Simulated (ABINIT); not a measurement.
# Pb (Lead): phonons and their coupling to the electrons, part 5 of 5

Wanted: the coupling constant λ of Pb (Lead) at ambient pressure.

ABINIT 10.8.3; DFT LDA, scalar-relativistic, plane waves, PseudoDojo norm-conserving pseudopotentials.

So far, electron-phonon coupling constant: step 10 (electron-phonon sums) 1.64. Also logarithmic mean frequency weighted by the coupling (K): step 10 76.4. The relaxed cell has a = 4.876 Å (conventional setting).

### 11. Electron-phonon sums

The same sum with Gaussians of 0.14 eV shows how far λ hangs on the way of summing.

File eph.abi:

```
# electron-phonon driver
optdriver 7
eph_task 1
getwfk_filepath "nscfo_WFK"
getddb_filepath "all_DDB"
getdvdb_filepath "all_DVDB"
ddb_ngqpt 4 4 4
eph_intmeth 1
eph_fsmear 0.005
eph_fsewin 0.15
symdynmat 0
dipdip 0
dipquad 0
quadquad 0
ph_ngqpt 12 12 12
ph_nqshift 1
ph_qshift 0.0 0.0 0.0
ph_intmeth 1
ph_smear 3.0 meV
ph_ndivsm 8
ph_nqpath 3
ph_qpath 
    0.0 0.0 0.0
    0.5 0.0 0.5
    0.625 0.25 0.625
prtphdos 0

# basis, mesh and filling
ecut 24.0
ngkpt 24 24 24
nshiftk 1
shiftk 0.0 0.0 0.0
istwfk *1
occopt 7
tsmear 0.01
nband 13
nstep 100
diemac 1000000.0
prtebands 0
prtgsr 0

# cell and atoms
acell 3*1.0 Angstrom
rprim 
    0.0 2.437870892 2.437870892
    2.437870892 0.0 2.437870892
    2.437870892 2.437870892 0.0
ntypat 1
znucl 82
natom 1
typat 1
xred 
    0.0 0.0 0.0
pp_dirpath "./pseudo"
pseudos "Pb.upf"
```

Launch:

```
$ OMP_NUM_THREADS=1 mpirun -n 8 abinit eph.abi > eph.log
```

eph.abo, the main output file:

```text
[banners, grids, parts of the stress and lines that vanish by symmetry left out]
- input  file    -> eph.abi
- output file    -> eph.abo
- root for input  files -> ephi
- root for output files -> epho

 Symmetries : space group Fm -3 m (#225); Bravais cF (face-center cubic)
================================================================================
 Values of the parameters that define the memory need of the present run
     intxc =       0    ionmov =       0      iscf =       7    lmnmax =       6
     lnmax =       6     mgfft =      30  mpssoang =       3    mqgrid =    3001
     natom =       1  nloc_mem =       1    nspden =       1   nspinor =       1
    nsppol =       1      nsym =      48    n1xccc =    2501    ntypat =       1
    occopt =       7   xclevel =       1
-    mband =          13        mffmem =           1         mkmem =          52
       mpw =        1121          nfft =       27000          nkpt =         413
================================================================================
================================================================================

--------------------------------------------------------------------------------
------------- Echo of variables that govern the present computation ------------
--------------------------------------------------------------------------------
-
- outvars: echo of selected default values
-   iomode0 =  0 , fftalg0 =312 , wfoptalg0 =  0
-
- outvars: echo of global parameters not present in the input file
-  max_nthreads =    1
-
 -outvars: echo values of preprocessed input variables --------
            acell      1.8897261259E+00  1.8897261259E+00  1.8897261259E+00 Bohr
              amu      2.07200000E+02
        ddb_ngqpt        4    4    4
           dipdip           0
          dipquad           0
             ecut      2.40000000E+01 Hartree
       eph_fsewin      1.50000000E-01 Hartree
       eph_fsmear      5.00000000E-03 Hartree
      eph_intmeth           1
-          fftalg         312
           istwfk        1    0    0    0    0    0    0    0    0    0
                         0    0    1    0    0    0    0    0    0    0
                         0    0    0    0    0    0    0    0    0    0
                         0    0    0    0    0    0    0    0    0    0
                         0    0    0    0    0    0    0    0    0    0
                       outvar_i_n : Printing only first  50 k-points.
              ixc       -1012
              kpt      0.00000000E+00  0.00000000E+00  0.00000000E+00
                       4.16666667E-02  0.00000000E+00  0.00000000E+00
                       8.33333333E-02  0.00000000E+00  0.00000000E+00
                       1.25000000E-01  0.00000000E+00  0.00000000E+00
                       [...]
                       outvar_i_n : Printing only first  50 k-points.
         kptrlatt       24    0    0      0   24    0      0    0   24
          kptrlen      1.56363653E+02
P           mkmem          52
            natom           1
            nband          13
            ngfft          30      30      30
             nkpt         413
            nstep         100
             nsym          48
           ntypat           1
              occ      2.000000  2.000000  2.000000  2.000000  2.000000  2.000000
                       2.000000  0.000000  0.000000  0.000000  0.000000  0.000000
                       0.000000
                       2.000000  2.000000  2.000000  2.000000  2.000000  2.000000
                       [...]
                       prtocc : prtvol=0, do not print more k-points.
           occopt           7
        optdriver           7
       ph_intmeth        1
        ph_ndivsm           8
         ph_ngqpt       12   12   12
        ph_nqpath           3
         ph_smear      1.10247967E-04 Hartree
        prtebands           0
           prtgsr           0
         prtphdos           0
         quadquad           0
            rprim      0.0000000000E+00  2.4378708920E+00  2.4378708920E+00
                       2.4378708920E+00  0.0000000000E+00  2.4378708920E+00
                       2.4378708920E+00  2.4378708920E+00  0.0000000000E+00
          spgroup         225
        symdynmat        0
           symrel      1  0  0   0  1  0   0  0  1      -1  0  0   0 -1  0   0  0 -1
                       0 -1  1   0 -1  0   1 -1  0       0  1 -1   0  1  0  -1  1  0
                      -1  0  0  -1  0  1  -1  1  0       1  0  0   1  0 -1   1 -1  0
                       0  1 -1   1  0 -1   0  0 -1       0 -1  1  -1  0  1   0  0  1
                       [...]
            typat      1
              wtk        0.00007    0.00058    0.00058    0.00058    0.00058    0.00058
                         0.00058    0.00058    0.00058    0.00058    0.00058    0.00058
                         0.00029    0.00043    0.00174    0.00174    0.00174    0.00174
                         0.00174    0.00174    0.00174    0.00174    0.00174    0.00174
                       [...]
                       outvars : Printing only first  50 k-points.
            znucl       82.00000

================================================================================

 chkinp: Checking input parameters for consistency.

================================================================================
== DATASET  1 ==================================================================
-   mpi_nproc: 8, omp_nthreads: 1 (-1 if OMP is not activated)

--- !DatasetInfo
iteration_state: {dtset: 1, }
dimensions: {natom: 1, nkpt: 413, mband: 13, nsppol: 1, nspinor: 1, nspden: 1, mpw: 1121, }
cutoff_energies: {ecut:  24.0, pawecutdg:  -1.0, }
electrons: {nelect:   1.40000000E+01, charge:   0.00000000E+00, occopt:   7.00000000E+00, tsmear:   1.00000000E-02, }
meta: {optdriver: 7, eph_task: 1, }
...

 mkfilename: getwfk from: nscfo_WFK

 mkfilename: getddb from: all_DDB

 mkfilename: getdvdb from: all_DVDB

- Reading GS states from WFK file: nscfo_WFK
- Reading DDB from file: all_DDB
- Reading DVDB from file: all_DVDB

  ==== Info on the Cryst% object ====
 Real(R)+Recip(G) space primitive vectors, cartesian coordinates (Bohr,Bohr^-1):
 R(1)=  0.0000000  4.6069083  4.6069083  G(1)= -0.1085327  0.1085327  0.1085327
 R(2)=  4.6069083  0.0000000  4.6069083  G(2)=  0.1085327 -0.1085327  0.1085327
 R(3)=  4.6069083  4.6069083  0.0000000  G(3)=  0.1085327  0.1085327 -0.1085327
 Unit cell volume ucvol=  1.9555040E+02 bohr^3
 Angles (23,13,12)=  6.00000000E+01  6.00000000E+01  6.00000000E+01 degrees
 Time-reversal symmetry is present
 Reduced atomic positions [iatom, xred, symbol]:
    1)    0.0000000  0.0000000  0.0000000  Pb

 DDB file with 8 blocks has been read.
- Cannot find dielectric tensor and Born effective charges in DDB file: all_DDB
 Values initialized with zeros.
- Cannot find quadrupole tensor in DDB file: all_DDB
 Values initialized with zeros.
       Homogeneous q point set in the B.Z.
 Grid q points  :       64
  1)   0.00000000E+00  0.00000000E+00  0.00000000E+00
  2)   2.50000000E-01  0.00000000E+00  0.00000000E+00
  3)   5.00000000E-01  0.00000000E+00  0.00000000E+00
  4)  -2.50000000E-01  0.00000000E+00  0.00000000E+00
  5)   0.00000000E+00  2.50000000E-01  0.00000000E+00
  6)   2.50000000E-01  2.50000000E-01  0.00000000E+00
  7)   5.00000000E-01  2.50000000E-01  0.00000000E+00
  8)  -2.50000000E-01  2.50000000E-01  0.00000000E+00
  9)   0.00000000E+00  5.00000000E-01  0.00000000E+00
 10)   2.50000000E-01  5.00000000E-01  0.00000000E+00
 11)   5.00000000E-01  5.00000000E-01  0.00000000E+00
 12)  -2.50000000E-01  5.00000000E-01  0.00000000E+00
 13)   0.00000000E+00 -2.50000000E-01  0.00000000E+00
 14)   2.50000000E-01 -2.50000000E-01  0.00000000E+00
[...]
58)   2.50000000E-01  5.00000000E-01 -2.50000000E-01
 59)   5.00000000E-01  5.00000000E-01 -2.50000000E-01
 60)  -2.50000000E-01  5.00000000E-01 -2.50000000E-01
 61)   0.00000000E+00 -2.50000000E-01 -2.50000000E-01
 62)   2.50000000E-01 -2.50000000E-01 -2.50000000E-01
 63)   5.00000000E-01 -2.50000000E-01 -2.50000000E-01
 64)  -2.50000000E-01 -2.50000000E-01 -2.50000000E-01

 The interatomic forces have been obtained

--- Pseudopotential description ------------------------------------------------
- pspini: atom type   1  psp file is ./pseudo/Pb.upf

   6.17979109E+02                                ecore*ucvol(ha*bohr**3)
--------------------------------------------------------------------------------

 Linear tetrahedron method.
 Mesh step:  10.0 (meV) with npts: 4266
 From emin: -12.8 to emax:  29.9 (eV)
 Number of k-points in the IBZ: 413
 Fermi level:   5.65179421E+00 (eV)
 Total electron DOS at Fermi level in states/eV:   4.97254630E-01
 Total number of electrons at eF:   14.0

- Writing electron DOS to file: epho_EDOS

 ==== Fermi surface info ====
 FS integration done with gaussian method and broadening:  0.1 (meV)
 Total number of k-points in the full mesh: 13824
 For spin: 1
    Number of BZ k-points close to the Fermi surface: 13307 [ 96.3 %]
    Maximum number of bands crossing the Fermi level: 3
    min band: 7
    Max band: 9

 q-point =    0.000000E+00    0.000000E+00    0.000000E+00
 Mode number    Frequency (Ha)  Linewidth (Ha)  Lambda(q,n)
    1        0.000000E+00    0.000000E+00    0.000000E+00
    2        0.000000E+00    0.000000E+00    0.000000E+00
    3        0.000000E+00    0.000000E+00    0.000000E+00

 q-point =    2.500000E-01    0.000000E+00    0.000000E+00
 Mode number    Frequency (Ha)  Linewidth (Ha)  Lambda(q,n)
    1        1.132224E-04    4.038061E-07    7.410174E-01
    2        1.132224E-04    4.038038E-07    7.410132E-01
    3        2.599826E-04    2.143435E-06    7.460061E-01

 q-point =    5.000000E-01    0.000000E+00    0.000000E+00
 Mode number    Frequency (Ha)  Linewidth (Ha)  Lambda(q,n)
    1        1.557742E-04    2.932819E-07    2.843247E-01
    2        1.557742E-04    2.932805E-07    2.843234E-01
    3        3.468254E-04    2.185073E-06    4.273313E-01

 q-point =    2.500000E-01    2.500000E-01    0.000000E+00
 Mode number    Frequency (Ha)  Linewidth (Ha)  Lambda(q,n)
    1        1.669662E-04    7.858099E-07    6.631031E-01
    2        1.669662E-04    7.858099E-07    6.631031E-01
    3        2.744687E-04    2.025626E-06    6.325491E-01

 q-point =    5.000000E-01    2.500000E-01    0.000000E+00
 Mode number    Frequency (Ha)  Linewidth (Ha)  Lambda(q,n)
    1        1.877496E-04    6.371928E-07    4.252393E-01
    2        2.470750E-04    5.323491E-07    2.051444E-01
[...]
q-point =   -2.500000E-01    2.500000E-01    0.000000E+00
 Mode number    Frequency (Ha)  Linewidth (Ha)  Lambda(q,n)
[...]
3        3.025403E-04    4.838161E-06    1.243467E+00

 q-point =    5.000000E-01    5.000000E-01    0.000000E+00
 Mode number    Frequency (Ha)  Linewidth (Ha)  Lambda(q,n)
    1        1.687661E-04    1.649455E-06    1.362356E+00
    2        1.687661E-04    1.649455E-06    1.362356E+00
    3        3.211213E-04    2.475153E-06    5.646567E-01

 q-point =   -2.500000E-01    5.000000E-01    2.500000E-01
 Mode number    Frequency (Ha)  Linewidth (Ha)  Lambda(q,n)
    1        2.377792E-04    1.243901E-06    5.175577E-01
    2        2.640054E-04    2.648248E-06    8.938275E-01
    3        2.640054E-04    2.648260E-06    8.938316E-01

 lambda=   1.6488

== END DATASET(S) ==============================================================
================================================================================

 -outvars: echo values of variables after computation
            acell      1.8897261259E+00  1.8897261259E+00  1.8897261259E+00 Bohr
           etotal      0.0000000000E+00
            fcart      0.0000000000E+00  0.0000000000E+00  0.0000000000E+00
           strten      0.0000000000E+00  0.0000000000E+00  0.0000000000E+00
================================================================================
```

Elapsed: 84 s, on 8 MPI ranks of Arm Neoverse V1, shared host.

Numbers from this step:

```yaml
electron_phonon_coupling_constant: 1.649
logarithmic_mean_frequency_weighted_by_the_coupling: 68.2 K
```

Couplings of single modes at the solved wavevectors; frequencies and widths converted from Hartree. Mode couplings:

```tsv
q (fractions)	mode	frequency (cm⁻¹)	lambda	linewidth (GHz)
0.25 0 0	1	24.8	0.741	2.66
0.25 0 0	2	24.8	0.741	2.66
0.25 0 0	3	57.1	0.746	14.1
0.5 0 0	1	34.2	0.2843	1.93
0.5 0 0	2	34.2	0.2843	1.93
0.5 0 0	3	76.1	0.4273	14.38
0.25 0.25 0	1	36.6	0.6631	5.17
0.25 0.25 0	2	36.6	0.6631	5.17
0.25 0.25 0	3	60.2	0.6325	13.33
0.5 0.25 0	1	41.2	0.4252	4.19
0.5 0.25 0	2	54.2	0.2051	3.5
0.5 0.25 0	3	69.4	0.4115	11.51
-0.25 0.25 0	1	35.5	0.4947	3.61
-0.25 0.25 0	2	54	0.1999	3.38
-0.25 0.25 0	3	66.4	1.244	31.83
0.5 0.5 0	1	37	1.362	10.85
0.5 0.5 0	2	37	1.362	10.85
0.5 0.5 0	3	70.5	0.5647	16.29
-0.25 0.5 0.25	1	52.2	0.5176	8.18
-0.25 0.5 0.25	2	57.9	0.8938	17.42
-0.25 0.5 0.25	3	57.9	0.8938	17.42
```

ω_log is not in the output file: it is worked out here from the mode couplings with the weights of the stars. The run also writes an interpolated α²F; it is smeared by 3 meV, which distorts soft spectra, and is not used here.

λ sums to 1.6 on the q mesh, where the acoustic modes at Γ count as zero, against 1.6 by tetrahedra; the strongest single coupling, 1.4, is that of mode 1 at q = (0.5 0.5 0).

### 12. Coupling on the Fermi surface

The same sum with Gaussians of 0.27 eV shows how far λ hangs on the way of summing.

eph.abi: that of step 11 with these lines changed.

```diff
@@ -8,3 +8,3 @@
 eph_intmeth 1
-eph_fsmear 0.005
+eph_fsmear 0.01
 eph_fsewin 0.15
```

eph.abo, the main output file:

```text
[banners, grids, parts of the stress and lines that vanish by symmetry left out]
- input  file    -> eph.abi
- output file    -> eph.abo
- root for input  files -> ephi
[...]
Symmetries : space group Fm -3 m (#225); Bravais cF (face-center cubic)
[...]
mpw =        1121          nfft =       27000          nkpt =         413
[...]
== DATASET  1 ==================================================================
[...]
cutoff_energies: {ecut:  24.0, pawecutdg:  -1.0, }
[...]
Total number of k-points in the full mesh: 13824
[...]
lambda=   1.0891
[...]
fcart      0.0000000000E+00  0.0000000000E+00  0.0000000000E+00
           strten      0.0000000000E+00  0.0000000000E+00  0.0000000000E+00
================================================================================

[key lines of the parts left out:]
Fermi level:   5.65179421E+00 (eV)
```

The job ended after 83 s (8 MPI ranks; 11 min of CPU time).

Read from the output:

- electron-phonon coupling constant: 1.089
- logarithmic mean frequency weighted by the coupling: 66.9 K

Couplings of single modes at the solved wavevectors; frequencies and widths converted from Hartree. Mode couplings:

```tsv
q (fractions)	mode	frequency (cm⁻¹)	lambda	linewidth (GHz)
0.25 0 0	1	24.8	0.5869	2.1
0.25 0 0	2	24.8	0.5869	2.1
0.25 0 0	3	57.1	0.4438	8.39
0.5 0 0	1	34.2	0.3234	2.2
0.5 0 0	2	34.2	0.3234	2.2
0.5 0 0	3	76.1	0.2464	8.29
0.25 0.25 0	1	36.6	0.3575	2.79
0.25 0.25 0	2	36.6	0.3575	2.79
0.25 0.25 0	3	60.2	0.397	8.36
0.5 0.25 0	1	41.2	0.361	3.56
0.5 0.25 0	2	54.2	0.1585	2.71
0.5 0.25 0	3	69.4	0.3328	9.31
-0.25 0.25 0	1	35.5	0.3336	2.44
-0.25 0.25 0	2	54	0.1722	2.91
-0.25 0.25 0	3	66.4	0.5584	14.3
0.5 0.5 0	1	37	0.5702	4.54
0.5 0.5 0	2	37	0.5702	4.54
0.5 0.5 0	3	70.5	0.5169	14.91
-0.25 0.5 0.25	1	52.2	0.304	4.81
-0.25 0.5 0.25	2	57.9	0.5412	10.55
-0.25 0.5 0.25	3	57.9	0.5412	10.55
```

ω_log is not in the output file: it is worked out here from the mode couplings with the weights of the stars. The run also writes an interpolated α²F; it is smeared by 3 meV, which distorts soft spectra, and is not used here.

λ sums to 1.1 on the q mesh, where the acoustic modes at Γ count as zero, against 1.6 by tetrahedra; the strongest single coupling, 0.59, is that of mode 1 at q = (0.25 0 0).

### 13. The ways of summing compared

On a dense enough mesh, tetrahedra and narrow Gaussians give the same coupling.

λ by way of summing:

```tsv
Fermi-surface sums	lambda (q mesh)	ω_log (K)	CPU time (s)
tetrahedra	1.643	76.4	375.2
Gaussian 0.005 Ha	1.649	68.2	673.2
Gaussian 0.01 Ha	1.089	66.9	664.2
```

An estimate of Tc was made after this but is left out: it hangs exponentially on λ, which these sums or this cell don't settle.

On the q mesh λ spans 1.1 to 1.6, so the value hangs on the way of summing and is not settled.

### 14. Results

* space group after relaxation: Fm-3m
* volume per atom: 29.0 Å³
* q mesh: 4×4×4
* lowest mode on the q mesh (acoustic ones at the zone centre apart): 24.4 cm⁻¹
* zero-point energy per atom: 9.27 meV
* heat capacity at 300 K: 24.8 J/(mol atoms K)
* vibrational entropy at 300 K: 61.9 J/(mol atoms K)
* electron-phonon coupling constant: 1.64
* logarithmic mean frequency weighted by the coupling: 76.4 K
* density of states at the Fermi level: 0.497 states/eV/cell
* imaginary modes on the q mesh: none

In words: These meshes don't fix the electron-phonon coupling of Pb (Lead): λ on the q mesh runs from 1.1 to 1.6 with the way of summing, strong coupling throughout. Pb (Lead) is dynamically stable on the 4×4×4 mesh; its spectrum reaches 76 cm⁻¹. The base run prints -0.38 GPa, mostly the error of a finite basis; the relaxation, with a smoothed and higher cutoff, had brought the cell to rest. These are harmonic frequencies at zero temperature: anharmonic shifts and linewidths and thermal expansion are left out. Spin-orbit coupling is left out, which can matter for the heavy elements here. In a metal the frequencies hang on the k mesh and the smearing, most of all near Kohn anomalies.

[Host names and launcher messages were left out of these logs when they were recorded.]

[Logs are printed without paths, hosts, clocks, repeated set-up lines and the standing remarks that a program may print on its own settings, such as how far it seeks lower states.]

[Hosts, paths, dates, database ids (printed as entryN), source tags and the programs' standing remarks are cut or masked in the printed files.]
